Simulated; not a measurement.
# Static equation of state of fluorite-type NbH2, an end member of the NbH2–ScH2 series (96 atoms)

The cell holds 96 atoms: 32 Nb and 64 H. Cell: a = 9.124 Å, b = 9.124 Å, c = 9.124 Å, α = 90.0°, β = 90.0°, γ = 90.0°. It derives from NbH2 (fluorite-type), repeated 2×2×2. The starting structure: Fluorite-type NbH2, 2 x 2 x 2 conventional cells, 0 of 32 Nb sites given to Sc at random (x = 0.000), lattice by Vegard's rule (a = 4.563 Å); every coordinate displaced by a Gaussian of 0.02 Å.

Calculated with an electronic-structure code: Kohn-Sham DFT, PBE, PAW (set soft_2), plane waves; cutoff 420 eV, k-mesh 2×2×2, fermi-dirac smearing of 0.05 eV. Cell and atoms were relaxed first, to V0 = 7.9110 Å³ an atom at a residual P0 = 0.000 GPa. The cell was then scaled evenly, and the atoms were relaxed at each volume.

| volume (Å³/atom) | pressure (GPa) |
| --- | --- |
| 7.1199 | ? |
| 7.4364 | 12.51 |
| 7.6737 | 5.776 |
| 8.1484 | -4.959 |
| 8.3857 | -9.219 |

**Question.** Fit the third-order Birch–Murnaghan equation to the rows given and extrapolate to the withheld row.

**Working.**

Take the Eulerian strain f = ½[(V0/V)^(2/3) − 1] and the normalised pressure F = (P − P0) / [3f(1 + 2f)^(5/2)]. The third-order Birch–Murnaghan equation is then the line F = B0 + (3/2)B0(B′ − 4) f, so u = f and v = F.

| u = f | v = F (GPa) |
| --- | --- |
| 0.0210566 | 178.600 |
| 0.0102567 | 178.431 |
| -0.00975660 | 177.985 |
| -0.0190505 | 177.753 |

With n = 4: mean u = 6.2655e-4, mean v = 178.193, Σ(u − ū)² = 0.0010051, Σ(u − ū)(v − v̄) = 0.021428. Slope b = 0.021428 / 0.0010051 = 21.319; intercept a = v̄ − b ū = 178.18.

So B0 = a = 178 GPa and B′ = 4 + 2b/(3a) = 4.08. At the withheld volume f = 0.03638, F = a + b f = 179.0 GPa, and P = P0 + 3f(1 + 2f)^(5/2) F.

Prediction at 7.1199: 23.28 GPa. The run gave 23.26 GPa, so the fit is high by 0.024 GPa (0.10 % of the value).

Among the rows given, the largest miss of the fit is at 7.4364, by 0.0019 GPa (0.0060 % of the range of the table).

Limits: Static cells at zero temperature; the cell shape is held. The program notes that the SCF threshold of these relaxations is loose for the stress.

Measured cost of this study's runs, whether or not they are used above (PBE, NbH2, 96 atoms, k-mesh 2×2×2, cutoff 420 eV), all on 8 threads of Arm Neoverse V1, shared host:

| run | runs | wall time |
| --- | --- | --- |
| SCF and DOS | 1 | 48 s |
| relaxation of atoms | 5 | 55 to 68 s each |

[Hosts, paths, dates, database ids (printed as entryN), source tags and the programs' standing remarks are cut or masked in the printed files.]
